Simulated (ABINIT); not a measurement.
# Bi2Se3 (Paraguanajuatite): changed settings of a GW run in ABINIT, part 2 of 3

Aim: change inputs of a GW run on Bi2Se3 (Paraguanajuatite) and see what moves.

ABINIT 10.8.3; PBE and many-body steps on it, plane waves. Known limits of the many-body steps: not at the basis limit; model gap, bands may invert with spin-orbit coupling; exchange with frozen shells missing; mesh may overstate the screening; no spin-orbit coupling.

So far. Step 3 (Base): The gap on the mesh goes from 0.22 eV to 0.50 eV, a correction of +0.27 eV. Step 4 (Broadening of the poles): Against G0W0 in ABINIT (4×4×4 mesh, 90 bands, screening to 87.1 eV, Godby-Needs plasmon pole), the gap moves by +0.000 eV.

## (6) Fewer bands in the self-energy

Level of this step: G0W0 on PBE, plane waves, norm-conserving pseudopotentials (ABINIT).

run.abi

```
acell 3*1.0 Angstrom
rprim 
  2.071500000006 1.195981082602 9.545333333304
  -2.071500000006 1.195981082602 9.545333333304
  0.000000000000 -2.391962165288 9.545333333293
ntypat 2
znucl 83 34
natom 5
typat 1 1 2 2 2
xred 
  0.400800000000 0.400800000000 0.400800000000
  0.599200000000 0.599200000000 0.599200000000
  0.000000000000 0.000000000000 0.000000000000
  0.211700000000 0.211700000000 0.211700000000
  0.788300000000 0.788300000000 0.788300000000
pp_dirpath "pseudos"
pseudos "Bi.upf, Se.upf"
ecut 39
ngkpt 4 4 4
nshiftk 1
shiftk 0 0 0
kptopt 1
chksymbreak 0
istwfk *1
occopt 1
irdwfk 1
optdriver 4
nband 49
gwcalctyp 0
ecutsigx 39
symsigma 1
nkptgw 1
kptgw 
  0.0000000000 0.0000000000 0.0000000000
bdgw 
  37 42
ecuteps 3.2
irdscr 1
ppmodel 1
indata_prefix "in"
outdata_prefix "out"
tmpdata_prefix "tmp"
gwmem 00
```

Started as:

```sh
OMP_NUM_THREADS=1 mpirun -n 8 abinit run.abi > log
```

The log of the run:

```text
.Version 10.8.3 of ABINIT. v10.8.2 released Aug 2026.

 Symmetries : space group R-3 m (#166); Bravais hR (rhombohedral)
[... echo of the input left out ...]
== DATASET  1 ==================================================================
-   mpi_nproc: 8, omp_nthreads: 1 (-1 if OMP is not activated)

--- !DatasetInfo
iteration_state: {dtset: 1, }
dimensions: {natom: 5, nkpt: 13, mband: 49, nsppol: 1, nspinor: 1, nspden: 1, mpw: 11164, }
cutoff_energies: {ecut:  39.0, pawecutdg:  -1.0, }
electrons: {nelect:   7.80000000E+01, charge:   0.00000000E+00, occopt:   1.00000000E+00, tsmear:   1.00000000E-02, }

 SIGMA: Calculation of the GW corrections

 Based on a program developped by R.W. Godby, V. Olevano, G. Onida, and L. Reining.
 Incorporated in ABINIT by V. Olevano, G.-M. Rignanese, and M. Torrent.
.Using double precision arithmetic ; gwpc =  8

[... cell and pseudopotentials left out ...]
--------------------------------------------------------------------------------

 ==== K-mesh for the wavefunctions ====
 Number of points in the irreducible wedge :    13
[... list of points left out ...]
 Together with 12 symmetry operations and time-reversal symmetry
 yields    64 points in the full Brillouin Zone.

 ==== Q-mesh for screening function ====
 Number of points in the irreducible wedge :    13
[... list of points left out ...]
 Together with 12 symmetry operations and time-reversal symmetry
 yields    64 points in the full Brillouin Zone.

 vcoul_init : cutoff-mode = AUXILIARY_FUNCTION
 q-points for optical limit:   1
     1)      0.000010    0.000020    0.000030
 setmesh: FFT mesh size selected  =   108x  108x  108
          total number of points  =      1259712

 Number of electrons calculated from density =   78.0000; Expected =   78.0000
[...]
number of k-points in BZ                           64
 number of q-points in BZ                           64
 number of frequencies for dSigma/dE                 9
 frequency step for dSigma/dE [eV]                0.25
 number of omega for Sigma on real axis              0
 max omega for Sigma on real axis  [eV]           0.00
 zcut for avoiding poles [eV]                     0.10

 EPSILON^-1 parameters (SCR file):
 dimension of the eps^-1 matrix on file            273
 dimension of the eps^-1 matrix used               273
 number of plane-waves for wavefunctions         11025
 number of bands                                    90
 number of q-points in IBZ                          13
 number of frequencies                               2
 number of real frequencies                          1
 number of imag frequencies                          1

 matrix elements of self-energy operator (all in [eV])

 Perturbative Calculation

--- !SelfEnergy_ee
iteration_state: {dtset: 1, }
kpoint     : [   0.000,    0.000,    0.000, ]
spin       : 1
KS_gap     :    0.224
QP_gap     :    0.459
Delta_QP_KS:    0.235
data: !SigmaeeData |
     Band     E0 <VxcDFT>   SigX SigC(E0)      Z dSigC/dE  Sig(E)    E-E0       E
       37   3.264 -13.414 -16.932   3.764   0.789  -0.268 -13.220   0.194   3.458
       38   3.264 -13.414 -16.932   3.764   0.789  -0.268 -13.220   0.194   3.458
       39   4.471 -13.781 -15.930   2.635   0.797  -0.255 -13.394   0.387   4.858
       40   4.695 -11.110  -9.190  -1.160   0.818  -0.223 -10.488   0.622   5.317
       41   5.863 -11.382  -8.966  -1.333   0.818  -0.223 -10.497   0.885   6.748
       42   5.863 -11.382  -8.966  -1.333   0.818  -0.223 -10.497   0.885   6.748

== END DATASET(S) ==============================================================
================================================================================

 -outvars: echo values of variables after computation  --------
           etotal      0.0000000000E+00
            nband          49
             nkpt          13
          spgroup         166
 [... the other variables as echoed above ...]

 Calculation completed.
```

Run time: 42 s. Hardware: 8 MPI ranks of AMD EPYC 7B13 (Zen 3), shared host; peak memory 5.7 GiB.

This step gave:

```
G0W0 gap on the points computed              : 0.4590 eV
starting gap on the mesh                     : 0.2239 eV
k of the valence top                         : 0, 0, 0
k of the conduction bottom                   : 0, 0, 0
Z at the valence top                         : 0.797
Z at the conduction bottom                   : 0.818
least direct G0W0 gap on the computed points : 0.4590 eV
```

## (7) No symmetry in the self-energy

run.abi, as its differences from that of step 6:

```diff
@@ -27,6 +27,6 @@
 optdriver 4
-nband 49
+nband 90
 gwcalctyp 0
 ecutsigx 39
-symsigma 1
+symsigma 0
 nkptgw 1
```

The log of the run:

```text
.Version 10.8.3 of ABINIT. v10.8.2 released Aug 2026.

 Symmetries : space group R-3 m (#166); Bravais hR (rhombohedral)
[... echo of the input left out ...]
== DATASET  1 ==================================================================
-   mpi_nproc: 8, omp_nthreads: 1 (-1 if OMP is not activated)

--- !DatasetInfo
iteration_state: {dtset: 1, }
dimensions: {natom: 5, nkpt: 13, mband: 90, nsppol: 1, nspinor: 1, nspden: 1, mpw: 11164, }
cutoff_energies: {ecut:  39.0, pawecutdg:  -1.0, }
[...]
40   4.695 -11.110  -9.190  -2.055   0.800  -0.250 -11.218  -0.108   4.587
       41   5.863 -11.382  -8.966  -2.411   0.796  -0.256 -11.378   0.004   5.866
       42   5.863 -11.382  -8.966  -2.411   0.796  -0.256 -11.378   0.004   5.867

== END DATASET(S) ==============================================================
================================================================================

 -outvars: echo values of variables after computation  --------
           etotal      0.0000000000E+00
            nband          90
             nkpt          13
          spgroup         166
 [... the other variables as echoed above ...]

 Calculation completed.
```

Elapsed: 3.3 min, on 8 MPI ranks; peak memory 5.9 GiB.

This step gave:

| Quantity | Value |
| --- | --- |
| G0W0 gap on the points computed | 0.4950 eV |
| starting gap on the mesh | 0.2239 eV |
| k of the valence top | 0, 0, 0 |
| k of the conduction bottom | 0, 0, 0 |
| least direct G0W0 gap on the computed points | 0.4950 eV |

Against G0W0 in ABINIT (4×4×4 mesh, 90 bands, screening to 87.1 eV, Godby-Needs plasmon pole), the gap moves by +0.000 eV.

## (8) Smaller part of the screening matrix

run.abi, as its differences from that of step 7:

```diff
@@ -30,3 +30,3 @@
 ecutsigx 39
-symsigma 0
+symsigma 1
 nkptgw 1
@@ -36,3 +36,3 @@
   37 42
-ecuteps 3.2
+ecuteps 1.6
 irdscr 1
```

The log of the run:

```text
.Version 10.8.3 of ABINIT. v10.8.2 released Aug 2026.

 Symmetries : space group R-3 m (#166); Bravais hR (rhombohedral)
[... echo of the input left out ...]
== DATASET  1 ==================================================================
-   mpi_nproc: 8, omp_nthreads: 1 (-1 if OMP is not activated)

--- !DatasetInfo
iteration_state: {dtset: 1, }
dimensions: {natom: 5, nkpt: 13, mband: 90, nsppol: 1, nspinor: 1, nspden: 1, mpw: 11164, }
cutoff_energies: {ecut:  39.0, pawecutdg:  -1.0, }
electrons: {nelect:   7.80000000E+01, charge:   0.00000000E+00, occopt:   1.00000000E+00, tsmear:   1.00000000E-02, }

 SIGMA: Calculation of the GW corrections

 Based on a program developped by R.W. Godby, V. Olevano, G. Onida, and L. Reining.
 Incorporated in ABINIT by V. Olevano, G.-M. Rignanese, and M. Torrent.
.Using double precision arithmetic ; gwpc =  8

[... cell and pseudopotentials left out ...]
--------------------------------------------------------------------------------

 ==== K-mesh for the wavefunctions ====
 Number of points in the irreducible wedge :    13
[... list of points left out ...]
 Together with 12 symmetry operations and time-reversal symmetry
 yields    64 points in the full Brillouin Zone.

 ==== Q-mesh for screening function ====
 Number of points in the irreducible wedge :    13
[... list of points left out ...]
 Together with 12 symmetry operations and time-reversal symmetry
 yields    64 points in the full Brillouin Zone.

 vcoul_init : cutoff-mode = AUXILIARY_FUNCTION
 q-points for optical limit:   1
     1)      0.000010    0.000020    0.000030
 setmesh: FFT mesh size selected  =   108x  108x  108
          total number of points  =      1259712

 Number of electrons calculated from density =   78.0000; Expected =   78.0000
[...]
number of k-points in BZ                           64
 number of q-points in BZ                           64
 number of frequencies for dSigma/dE                 9
 frequency step for dSigma/dE [eV]                0.25
 number of omega for Sigma on real axis              0
 max omega for Sigma on real axis  [eV]           0.00
 zcut for avoiding poles [eV]                     0.10

 EPSILON^-1 parameters (SCR file):
 dimension of the eps^-1 matrix on file            273
 dimension of the eps^-1 matrix used                95
 number of plane-waves for wavefunctions         11025
 number of bands                                    90
 number of q-points in IBZ                          13
 number of frequencies                               2
 number of real frequencies                          1
 number of imag frequencies                          1

 matrix elements of self-energy operator (all in [eV])

 Perturbative Calculation

--- !SelfEnergy_ee
iteration_state: {dtset: 1, }
kpoint     : [   0.000,    0.000,    0.000, ]
spin       : 1
KS_gap     :    0.224
QP_gap     :    0.473
Delta_QP_KS:    0.249
data: !SigmaeeData |
     Band     E0 <VxcDFT>   SigX SigC(E0)      Z dSigC/dE  Sig(E)    E-E0       E
       37   3.264 -13.414 -16.932   2.805   0.779  -0.284 -13.969  -0.555   2.708
       38   3.264 -13.414 -16.932   2.805   0.779  -0.284 -13.969  -0.555   2.708
       39   4.471 -13.781 -15.930   1.637   0.786  -0.272 -14.184  -0.402   4.069
       40   4.695 -11.110  -9.190  -2.111   0.803  -0.245 -11.263  -0.153   4.542
       41   5.863 -11.382  -8.966  -2.461   0.800  -0.250 -11.418  -0.036   5.826
       42   5.863 -11.382  -8.966  -2.461   0.800  -0.250 -11.418  -0.036   5.826

== END DATASET(S) ==============================================================
================================================================================

 -outvars: echo values of variables after computation  --------
           etotal      0.0000000000E+00
            nband          90
             nkpt          13
          spgroup         166
 [... the other variables as echoed above ...]

 Calculation completed.
```

Run time: 43 s. Hardware: 8 MPI ranks; peak memory 5.9 GiB.

Numbers from this step:

```yaml
g0w0_gap_on_the_points_computed: 0.4730 eV
starting_gap_on_the_mesh: 0.2239 eV
k_of_the_valence_top: 0, 0, 0
k_of_the_conduction_bottom: 0, 0, 0
z_at_the_valence_top: 0.786
z_at_the_conduction_bottom: 0.803
least_direct_g0w0_gap_on_the_computed_points: 0.4730 eV
```

## (9) Contour deformation on a plasmon-pole file

run.abi, as its differences from that of step 8:

```diff
@@ -28,3 +28,3 @@
 nband 90
-gwcalctyp 0
+gwcalctyp 2
 ecutsigx 39
@@ -36,5 +36,4 @@
   37 42
-ecuteps 1.6
+ecuteps 3.2
 irdscr 1
-ppmodel 1
 indata_prefix "in"
```

The log of the run:

```text
.Version 10.8.3 of ABINIT. v10.8.2 released Aug 2026.

 Symmetries : space group R-3 m (#166); Bravais hR (rhombohedral)
================================================================================
 Values of the parameters that define the memory need of the present run
     intxc =       0    ionmov =       0      iscf =       7    lmnmax =       6
     lnmax =       6     mgfft =     108  mpssoang =       3    mqgrid =    3001
     natom =       5  nloc_mem =       1    nspden =       1   nspinor =       1
    nsppol =       1      nsym =      12    n1xccc =    2501    ntypat =       2
    occopt =       1   xclevel =       2
-    mband =          90        mffmem =           1         mkmem =           2
       mpw =       11164          nfft =     1259712          nkpt =          13
================================================================================
  Rough estimation (10% accuracy) of disk space for files :
================================================================================

--------------------------------------------------------------------------------
------------- Echo of variables that govern the present computation ------------
--------------------------------------------------------------------------------
 -outvars: echo values of preprocessed input variables --------
            acell      1.8897261259E+00  1.8897261259E+00  1.8897261259E+00 Bohr

             bdgw          37      42
      chksymbreak           0
             ecut      3.90000000E+01 Hartree
          ecuteps      3.20000000E+00 Hartree
         ecutsigx      3.90000000E+01 Hartree
          ecutwfn      3.90000000E+01 Hartree
-          fftalg         312
        gwcalctyp           2
            gwmem           0
           irdscr           1
[...]
setmesh: FFT mesh size selected  =   108x  108x  108
          total number of points  =      1259712

 Number of electrons calculated from density =   78.0000; Expected =   78.0000
 average of density, n =  0.081460
 r_s =    1.4311
 omega_plasma =   27.5314 [eV]

 === KS Band Gaps ===
  >>>> For spin  1
   Minimum direct gap =   0.2240 [eV], located at k-point      :   0.0000  0.0000  0.0000
   Fundamental gap    =   0.2240 [eV], Top of valence bands at :   0.0000  0.0000  0.0000
                                       Bottom of conduction at :   0.0000  0.0000  0.0000
 SIGMA fundamental parameters:
 CONTOUR DEFORMATION
 number of plane-waves for SigmaX                11025
 number of plane-waves for SigmaC and W            273
 number of plane-waves for wavefunctions         11025
 number of bands                                    90
 number of independent spin polarizations            1
 number of spinorial components                      1
 number of k-points in IBZ                          13
 number of q-points in IBZ                          13
 number of symmetry operations                      12
 number of k-points in BZ                           64
 number of q-points in BZ                           64
 number of frequencies for dSigma/dE                 9
 frequency step for dSigma/dE [eV]                0.25
 number of omega for Sigma on real axis              0
 max omega for Sigma on real axis  [eV]           0.00
 zcut for avoiding poles [eV]                     0.10

 EPSILON^-1 parameters (SCR file):
 dimension of the eps^-1 matrix on file            273
 dimension of the eps^-1 matrix used               273
 number of plane-waves for wavefunctions         11025
 number of bands                                    90
 number of q-points in IBZ                          13
 number of frequencies                               2
 number of real frequencies                          1
 number of imag frequencies                          1

 matrix elements of self-energy operator (all in [eV])

 Perturbative Calculation

--- !ERROR
message: |
    Fatal error

--- !ERROR
message: |
    Fatal error

--- from the log ---
Fatal error
```

Wall time 38 s (8 MPI ranks); peak memory 5.8 GiB.

The run stopped with an error after 38 s.

The fault put into this input: contour deformation on a plasmon-pole file.

(Continued in part 3 of 3.)

[Paths, hosts, dates, memory and timing lines, banners, echoed tables and standing remarks are left out of the program output.]

[Logs are printed without paths, hosts, clocks, repeated set-up lines and the standing remarks that a program may print on its own settings, such as how far it seeks lower states.]

[Runs of the session that timed out or met a known fault of the program may be left out.]

[Hosts, paths, dates, database ids (printed as entryN), source tags and the programs' standing remarks are cut or masked in the printed files.]

[G0W0 gaps are taken among the corrected bands and points alone; a level outside them can change the order at an edge.]

[Where the unnamed code stands beside ABINIT at settings called matched, ABINIT's density can come from a denser mesh and the files from another edition; pairs whose starting gaps differed by over 0.03 eV were left out, so agreement reads better than it is.]
